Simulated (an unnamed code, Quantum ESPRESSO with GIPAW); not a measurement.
**Shieldings and field gradients in BaLiF3**

Wanted: NMR shieldings and quadrupolar couplings for each site of BaLiF3.

**The experiment to be reproduced.** 19F isotropic shift -98.2 ppm, in “NMR parameters in alkali, alkaline earth and rare earth fluorides from first principle calculations” (2011; arXiv:1105.1645), quoting earlier work. Shifts are on the scales named with the reference lines below.

Calculated with Quantum ESPRESSO with GIPAW 8.0dev (patched build); DFT, PBE, plane-wave PAW (pslibrary 1.0.0 recipes), scalar-relativistic, GIPAW; a patched development version of the program.

Most raw output is cut from this account.

**1. Set-up**

The structure is cubic, space group Pm-3m (No. 221). Conventional cell: a = 3.989 Å, b = 3.989 Å, c = 3.989 Å, α = 90.00°, β = 90.00°, γ = 90.00°. Nearest to Ba lie 12 F at 2.82 Å. Nearest to F lie 2 Li at 1.99 Å and 4 Ba at 2.82 Å. Nearest to Li lie 6 F at 1.99 Å. Farther neighbours and most contacts between anions are not listed.

The cell is a computed entry of the Materials Project.

**2. Ground state**

GIPAW is a response on top of the ground state, so the wavefunctions come first. Their errors pass straight into the induced current, hence the tight threshold. No empty states are asked for: the response is solved without them. The mesh has a spacing of 0.40 Å⁻¹ at most. The PAW files were made with ld1.x from the pslibrary 1.0.0 recipes, with GIPAW reconstruction switched on.

Contents of scf.in:

```
&control
  calculation = 'scf'
  prefix = 'x'
  outdir = './tmp/'
  pseudo_dir = './'
/
&system
  ibrav = 0
  nat = 5
  ntyp = 3
  ecutwfc = 55
  ecutrho = 330
  nbnd = 17
/
&electrons
  conv_thr = 1.0d-10
  mixing_beta = 0.7
  electron_maxstep = 100
/
ATOMIC_SPECIES
  Ba 137.327 Ba.pbe-spn-kjpaw_psl.1.0.0-gipaw.UPF
  F 18.998 F.pbe-n-kjpaw_psl.1.0.0-gipaw.UPF
  Li 6.940 Li.pbe-sl-kjpaw_psl.1.0.0-gipaw.UPF
CELL_PARAMETERS angstrom
  3.98858164 0.00000000 0.00000000
  0.00000000 3.98858164 0.00000000
  0.00000000 0.00000000 3.98858164
ATOMIC_POSITIONS crystal
  Ba 0.00000000 0.00000000 0.00000000
  F 0.50000000 0.00000000 0.50000000
  F 0.50000000 0.50000000 0.00000000
  F 0.00000000 0.50000000 0.50000000
  Li 0.50000000 0.50000000 0.50000000
K_POINTS automatic
  4 4 4 1 1 1
```

Launch:

```
> mpirun -np 2 pw.x -nk 2 -in scf.in > scf.out
```

Run time: 9.6 s. Hardware: 2 MPI ranks of Arm Neoverse V2, shared host; peak memory 0.31 GiB; 19 s of CPU time.

It converged in 15 cycles to an estimated accuracy of 9e-12 Ry, on 4 irreducible k-points.

**3. Magnetic response**

A uniform field breaks periodicity, so gipaw.x applies it as a wave of small q and takes the limit. It solves for the first-order states, builds the induced current and gets the field at each nucleus by Biot–Savart; the PAW spheres add what the smooth waves miss near the nuclei. pawproj makes the reconstruction use the PAW data sets' own projectors.

Contents of nmr.in:

```
&inputgipaw
  job = 'nmr'
  prefix = 'x'
  tmp_dir = './tmp/'
  restart_mode = 'from_scratch'
  verbosity = 'low'
  q_gipaw = 0.01
  spline_ps = .true.
  conv_threshold = 1.0d-14
  use_nmr_macroscopic_shape = .true.
  pawproj(1) = .true.
  pawproj(2) = .true.
  pawproj(3) = .true.
/
```

Launch:

```
> mpirun -np 2 gipaw.x -nk 2 -in nmr.in > nmr.out
```

Run time: 38 s. Hardware: 2 MPI ranks; peak memory 0.26 GiB.

The f-sum rule is met to 0.0094 of 32.4 (0.03 %). Converged shieldings require that this miss be small, but a small miss does not prove them. This build smooths some augmentation functions of the files as it reads them, which, it says, moves results; by how much was not measured here.

From the symmetric part of each tensor, with principal values σ11 ≤ σ22 ≤ σ33: σ_iso is their mean, the span is σ33 − σ11 and the skew 3(σ_iso − σ22)/span. (gipaw.x prints an anisotropy in another convention.)

| site | atom no. | atoms in cell | σ_iso (ppm) | span (ppm) | skew |
| --- | --- | --- | --- | --- | --- |
| Ba | 1 | 1 | 5250 | 0 | - |
| F | 2 | 3 | 230.3 | 129.1 | -1.00 |
| Li | 5 | 1 | 79.01 | 0.00 | - |

The printed totals hold a macroscopic shape term of 10.0 ppm, which is taken off the shieldings here and below (some reference lines add a sphere's term back, as they say). It is the term of a spherical sample, from the valence susceptibility, a rough estimate, since the susceptibility converges slowly and lacks part of the PAW terms. Differences within the crystal don't depend on it, but shieldings of different compounds can't be compared to better than a few ppm without it.

Ba and Li sit on cubic site symmetry, where the tensor must be isotropic. An axis of order three or more runs through F, so two principal values coincide and the skew is ±1. In this run the largest span is that of F (site symmetry 4/mmm), with principal values 144.2, 273.3 and 273.3 ppm.

The quadrupolar nuclei (7Li and 137Ba) sit on sites where the field gradient vanishes by symmetry, so they have no quadrupolar coupling.

**4. NMR parameters by site**

A shielding is counted from the bare nucleus and a shift from a reference compound, with the opposite sign. A fitted line does better than one reference, as its slope takes up part of the functional's error. For ¹H and ⁷Li, with little paramagnetic shielding, slope and scatter come mostly from geometry, vibration and the shape term.

Shifts follow from reference lines fitted to measured solids with this functional and these files. 19F: δ = (115.5 − σ) / 1.179, zero at CFCl3, fitted to 7 measured values, from BaF2, CdF2, KF, LiF, MgF2, NaF and ZnF2, with a scatter of 6.5 ppm r.m.s. (CaF2 fall off this line, as semilocal functionals put their cations' empty d or f shells too low, and are left out), on σ without the shape term; 7Li: δ = (88.06 − σ), zero at aqueous Li+, fitted to 5 measured values, from Li2O, Li2S, LiBr, LiCl and LiF, with a scatter of 1.1 ppm r.m.s., with σ taken with the shape term of a sphere (10.0 ppm here). Kinds of site that fitted badly were split off after the misses were seen, so the scatter is that of the points kept.

Covalently bonded atoms count as neighbours within 1.18 times the sum of their radii. Otherwise a cation's neighbours lie within 1.2 times its shortest bond (1.3 for large cations, each anion's radius taken off where they differ), and an anion's are the cations that count it.

| site | atom no. | atoms in cell | surroundings | bonds (Å) | δ_iso (ppm) |
| --- | --- | --- | --- | --- | --- |
| Ba | 1 | 1 | BaF12 | 2.820 | - |
| F | 2 | 3 | bound to Li2Ba4 | 1.99 to 2.82 | -97.3 |
| Li | 5 | 1 | LiF6 | 1.994 | -0.96 |

Simulated spectrum: 19F MAS at 40 kHz, 11.7 T (468.9 MHz), lines broadened by 2 ppm; rigid lattice, with dipolar and J couplings left out. Lines over 1.5 % of the strongest (ppm: area): -12.0: 0.04, -97.3: 1.00, -182.7: 0.06. Spinning sidebands lie 85.3 ppm apart.

Simulated spectrum, 7Li fast MAS, 7.05 T (116.7 MHz), lines broadened by 0.5 ppm; rigid lattice, with dipolar and J couplings and satellite transitions left out: a single narrow line at -0.96 ppm.

**5. What the settings change**

Each row names what was changed: another cutoff tests the basis; another q tests the long-wave limit.

Changes of σ_iso (ppm) against the run above (PBE, cutoffs 55 and 330 Ry, mesh 4×4×4, 95 s). Times are CPU times of pw.x and gipaw.x together, on 2 MPI ranks of Arm Neoverse V2, shared host; on a shared host they are rough. A run is marked as doubtful where the f-sum miss passes 0.015 electrons, or that much for each three atoms in larger cells (with Tl, Pb, Hg, Bi or Sn a third of that, or a mesh spacing over 0.26 Å⁻¹), or where the susceptibility is unphysically large.

| run | CPU time | f-sum miss | Ba | F | Li |
| --- | --- | --- | --- | --- | --- |
| cutoffs 35 and 330 Ry (marked) | 61 s | 0.12 | +3.4 | +4.7 | +0.16 |
| q_gipaw 0.003 | 95 s | 0.0094 | -0.0 | -0.0 | -0.00 |
| cutoffs 45 and 330 Ry (coarse on purpose) | 91 s | 0.0071 | +0.2 | -0.4 | +0.05 |

The largest move is +4.7 ppm, on F, from cutoffs 35 and 330 Ry.

**6. Comparison with the measured values**

| quantity | site | measured | calculated | difference |
| --- | --- | --- | --- | --- |
| 19F isotropic shift (ppm) | F | -98.2 | -97.3 | +0.9 |

**7. What came out**

| Quantity | Value |
| --- | --- |
| 19F shift | -97.3 ppm |
| 7Li shift | -0.96 ppm |
| 137Ba shielding without shape term | 5250 ppm |

19F has one site (bound to Li2Ba4), with isotropic shift -97.3 ppm. 7Li has one site (LiF6), with isotropic shift -0.96 ppm. Verdict on the shifts: 19F good, missed by 0.86 ppm at most, within the scatter of its line. A finer mesh and a higher cutoff were not carried through on these files. Spin-orbit coupling is missing, which matters for Ba. The scalar-relativistic files are used with non-relativistic response operators, which weighs most on the heavy atoms' own shieldings. This build of gipaw.x prints that it is not audited and that its numbers are no references by themselves. It also reports spline_ps as false although the input sets it; why was not traced.

[Logs are printed without paths, hosts, clocks, repeated set-up lines and the standing remarks that a program may print on its own settings, such as how far it seeks lower states.]

[Hosts, paths, dates, database ids (printed as entryN), source tags and the programs' standing remarks are cut or masked in the printed files.]

[Where no reference line passes its bar on scatter, no shift is given, so a measured shift of this compound may stand uncompared.]
